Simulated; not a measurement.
**CsSnBr3 (Pm-3m): the PBE gap against the k mesh of the density**

Wanted: the cheapest k mesh of the density that holds the PBE gap of CsSnBr3 (Pm-3m).

Calculated with an electronic-structure code; DFT, PBE, plane waves, PAW.

Report form: the programs' logs are mostly left out.

## (1) The starting structure

Symmetry: Pm-3m, No. 221, cubic system. The conventional cell has a = 5.796 Å, b = 5.796 Å, c = 5.796 Å, α = 90.00°, β = 90.00°, γ = 90.00°. Nearest to Cs lie 12 Br at 4.10 Å. Nearest to Sn lie 6 Br at 2.90 Å. Nearest to Br lie 2 Sn at 2.90 Å and 4 Cs at 4.10 Å. Farther neighbours and most contacts between anions are not listed.

Coordinates:

```cif
data_structure
_symmetry_space_group_name_H-M 'P 1'
_symmetry_Int_Tables_number 1
_cell_length_a 5.7956
_cell_length_b 5.7956
_cell_length_c 5.7956
_cell_angle_alpha 90.000
_cell_angle_beta 90.000
_cell_angle_gamma 90.000
_cell_volume 194.67
loop_
_atom_site_label
_atom_site_type_symbol
_atom_site_fract_x
_atom_site_fract_y
_atom_site_fract_z
_atom_site_occupancy
Cs1 Cs 0.00000 0.00000 0.00000 1
Sn2 Sn 0.50000 0.50000 0.50000 1
Br3 Br 0.50000 0.00000 0.50000 1
Br4 Br 0.50000 0.50000 0.00000 1
Br5 Br 0.00000 0.50000 0.50000 1
```

Geometry: measured lattice cell, ions relaxed with PBE; the structure entry is the Materials Project's. The runs that relaxed it are not among those shown. Spin-orbit coupling is left out unless a step names it. The default PAW set here is soft_2. Its files were made with PBE.

## (2) k mesh of the density: 2×2×2

File input.yaml:

```yaml
crystal:
  lattice:
    - [5.7956, 0.0, 0.0]
    - [0.0, 5.7956, 0.0]
    - [0.0, 0.0, 5.7956]
  atoms:
    - { symbol: Cs, position: [0.0, 0.0, 0.0] }
    - { symbol: Sn, position: [0.5, 0.5, 0.5] }
    - { symbol: Br, position: [0.5, 0.0, 0.5] }
    - { symbol: Br, position: [0.5, 0.5, 0.0] }
    - { symbol: Br, position: [0.0, 0.5, 0.5] }
kpoints:
  mp_grid: { grid: [2, 2, 2] }
  band_path:
    path: [[0.0, 0.0, 0.0], [0.0, 0.5, 0.0], [0.5, 0.5, 0.0], [0.5, 0.5, 0.5]]
    npoints: 1
hamiltonian:
  xc: pbe
scf:
  occupations: { method: fixed }
  n_extra_bands: 5
output:
  eigenvalues: true
  write_density: true
  write_potential: true
  elf: true
  volumetric_format: npy
```

The run is started by

```sh
$ dft run input.yaml --threads 3 --pin off --max-ram 92160MiB --backend cuda --events-out ev --progress --plain --runs-dir out --devices 1 --max-vram 13GiB
```

Elapsed: 4.8 s, on 1 × NVIDIA H100 80GB HBM3 (shared by 6 runs) with 3 threads of AMD EPYC 7R13 (Zen 3), shared host; peak memory 0.91 GiB.

This step gave:

| Item | Value |
| --- | --- |
| gap | 0.3245 eV |
| valence top at | R |
| conduction bottom at | R |
| least direct gap | 0.3245 eV |

The gap is direct, at (0.500, 0.500, 0.500).

## (3) k mesh of the density: 4×4×4 (the default)

input.yaml, the sections that differ from step 2:

```yaml
kpoints:
  mp_grid: { grid: [4, 4, 4] }
  band_path:
    path:
      - [[0.0, 0.0, 0.0], [0.0, 0.5, 0.0], [0.5, 0.5, 0.0], [0.0, 0.0, 0.0], [0.5, 0.5, 0.5], [0.0, 0.5, 0.0]]
      - [[0.5, 0.5, 0.5], [0.5, 0.5, 0.0]]
    npoints: 10
scf:
  occupations: { method: fermi_dirac, width: 0.02 }
  n_extra_bands: 5
# crystal, hamiltonian, output: as in step 2
```

Run time: 10 s. Hardware: 1 × NVIDIA H100 80GB HBM3 (shared by 6 runs) with 3 threads; peak memory 0.92 GiB; 5.3 s of CPU time.

This step gave:

| Quantity | Value |
| --- | --- |
| gap | 0.3771 eV |
| valence top at | R |
| conduction bottom at | R |
| least direct gap | 0.3771 eV |

The gap is 0.377 eV, +0.053 eV from the run before at this level.

## (4) k mesh of the density: 6×6×6

input.yaml, the sections that differ from step 3:

```yaml
kpoints:
  mp_grid: { grid: [6, 6, 6] }
  band_path:
    path: [[0.0, 0.0, 0.0], [0.0, 0.5, 0.0], [0.5, 0.5, 0.0], [0.5, 0.5, 0.5]]
    npoints: 1
scf:
  occupations: { method: fixed }
  n_extra_bands: 5
output:
  eigenvalues: true
# crystal, hamiltonian: as in step 3
```

Elapsed: 6.6 s, on 1 × NVIDIA H100 80GB HBM3 (shared by 6 runs) with 3 threads; peak memory 0.92 GiB.

This step gave:

```yaml
gap: 0.3834 eV
valence_top_at: R
conduction_bottom_at: R
least_direct_gap: 0.3834 eV
```

The gap is 0.383 eV, +0.006 eV from the run before at this level.

## (5) The series

Differences are against the last row; a negative gap means that bands overlap, and a run with a band path holds that path's time. Times are wall times on 1 × NVIDIA H100 80GB HBM3 (shared by 6 runs) with 3 threads of AMD EPYC 7R13 (Zen 3), shared host, good to a factor of about two.

```
k mesh of the density  gap (eV)  direct gap (eV)  gap error (eV)  energy error (meV/atom)  irreducible k   time
                2×2×2     0.325            0.325          −0.059                   +172.6              4  4.8 s
                4×4×4     0.377            0.377          −0.006                    +10.6             10   10 s
                6×6×6     0.383            0.383          +0.000                     +0.0             20  6.6 s
```

## (6) Outcome

| Quantity | Value |
| --- | --- |
| 2×2×2 | 0.325 eV |
| 4×4×4 | 0.377 eV |
| 6×6×6 | 0.383 eV |

The gap holds to 0.02 eV from 4×4×4 on. At 2×2×2 the gap is off by −0.059 eV and the energy by +173 meV/atom. The gap is read over the mesh and added points near the edges, so meshes differ mainly through the density and, for a hybrid, the exchange operator.

[Paths, hosts, dates, memory and timing lines, banners, echoed tables and standing remarks are left out of the program output.]

[Logs are printed without paths, hosts, clocks, repeated set-up lines and the standing remarks that a program may print on its own settings, such as how far it seeks lower states.]

[Runs of the session that timed out or met a known fault of the program may be left out.]

[Cells called generated may have been cut or substituted from an entry of the Crystallography Open Database or the Materials Project.]

[Hosts, paths, dates, database ids (printed as entryN), source tags and the programs' standing remarks are cut or masked in the printed files.]
